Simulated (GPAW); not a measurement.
C on a Si site in HfSi2, C K edge of atom 9, with 2 Si at 2.07 Å and 1 Hf at 2.38 Å (distorted pyramidal; the defect atom itself). Method: GPAW, PBE, excited-electron core hole (neutral cell), 24-atom cell with 7.3 Å between holes, 3×3×3 k points, dipole transitions, Gaussian full width 0.9 eV up to 4 eV, rising linearly to 3.5 eV at 25 eV, without spin-orbit coupling.

```xyz
24
Lattice="-7.3440 0.0000 0.0000 1.8360 -7.2850 0.0000 3.6720 0.0000 7.2820" Properties=species:S:1:pos:R:3 pbc="T T T"
Hf   -3.7258   -1.5694    0.9103
Hf   -3.6833   -1.5415    4.5236
Hf    0.0442   -1.5983    0.9103
Hf   -0.0113   -1.5415    4.5789
Hf    1.8217   -5.7191    2.6742
Hf    1.8090   -5.7508    6.3631
Hf   -1.8630   -5.7508    2.7394
Hf   -1.8503   -5.7192    6.4282
C    -5.0102   -3.5768    0.9103
Si    1.8498   -3.6388    4.5379
Si   -1.7775   -3.6493    0.9102
Si   -1.8222   -3.6388    4.5646
Si   -3.8131   -3.6585    2.5980
Si    3.6213   -3.6561    6.3322
Si   -0.0507   -3.6561    2.7703
Si   -0.1412   -3.6586    6.5046
Si   -3.6765   -6.5155    0.9102
Si    3.6444   -6.4790    4.5625
Si   -0.0238   -6.4974    0.9102
Si   -0.0276   -6.4790    4.5400
Si   -5.5264   -0.7707    2.7496
Si    1.8536   -0.7954    6.3895
Si   -1.8183   -0.7954    2.7130
Si   -1.8544   -0.7707    6.3529
```

Energy from the lowest empty level; a common scale on which the isotropic spectrum has a mean of 1 over the first 20 eV.

```
E (eV)  curve 1  curve 2  curve 3
  -2.0     0.00     0.00     0.00
  -1.0     0.02     0.00     0.01
   0.0     1.30     0.39     1.10
   1.0     1.96     1.27     1.54
   2.0     1.57     1.55     1.97
   3.0     1.14     1.62     1.82
   4.0     1.26     1.97     1.63
   5.0     1.17     2.30     1.13
   6.0     1.11     1.28     1.22
   7.0     1.05     0.80     1.34
   8.0     0.94     0.78     1.32
   9.0     0.86     0.71     0.98
  10.0     0.71     0.65     0.71
  11.0     0.59     0.66     0.54
  12.0     0.65     0.72     0.62
  13.0     0.73     0.68     0.74
  14.0     0.78     0.53     0.88
  15.0     0.83     0.51     0.96
  16.0     0.83     0.58     0.88
  17.0     0.71     0.62     0.77
  18.0     0.61     0.62     0.77
  19.0     0.62     0.60     0.76
  20.0     0.64     0.58     0.67
  21.0     0.62     0.58     0.56
  22.0     0.59     0.61     0.52
  23.0     0.60     0.62     0.52
  24.0     0.63     0.61     0.52
  25.0     0.64     0.58     0.53
  26.0     0.62     0.56     0.58
```

Question: The curves are for the electric vector along different Cartesian axes of the cell as given, for this one atom. Which is which?

Curve 1: along x, main maxima 1.3 eV (2.01), 3.7 eV (1.30) and 15.5 eV (0.85). Curve 2: along y, main maxima 1.6 eV (1.71), 4.9 eV (2.30) and 12.3 eV (0.73). Curve 3: along z, main maxima 0.5 eV (1.53), 1.8 eV (2.05) and 3.4 eV (1.93). A K edge sees empty p states; the first features are C p mixed into the empty d states of the Hf neighbours, and the broad ones above probably into the cations' higher empty bands. Each direction probes the empty orbitals that point along it. In so small a cell the defects form an ordered array, and no site is far from one. The mesh is coarse (0.33 Å⁻¹ between points), so small maxima may be mesh ripples.

Run times and hardware (GPAW, PBE, Hf8Si15C, 24 atoms, cutoff 400 eV), all on 4 MPI ranks of Arm Neoverse N1, shared host:

| run | k-mesh | spectrum's k-mesh | empty bands | core hole | wall time |
| --- | --- | --- | --- | --- | --- |
| SCF | 2×2×2 | – | – | – | 1.7 min |
| core-level spectrum | 3×2×3 | 3×3×3 | 222 | XCH | 8.8 min |

[Banner, clock and machine lines of the logs are left out without a mark of their own.]

[Logs are printed without paths, hosts, clocks, repeated set-up lines and the standing remarks that a program may print on its own settings, such as how far it seeks lower states.]

[Hosts, paths, dates, database ids (printed as entryN), source tags and the programs' standing remarks are cut or masked in the printed files.]

[Lists of maxima count a maximum above −3 eV only where it reaches 4 % of the highest in the window and stands out from its surroundings by 2 % of it (1.5 % where it reaches 55 %); shoulders and weaker maxima are passed over, and of the rest the first, up to two pre-edge ones and the few strongest are named.]
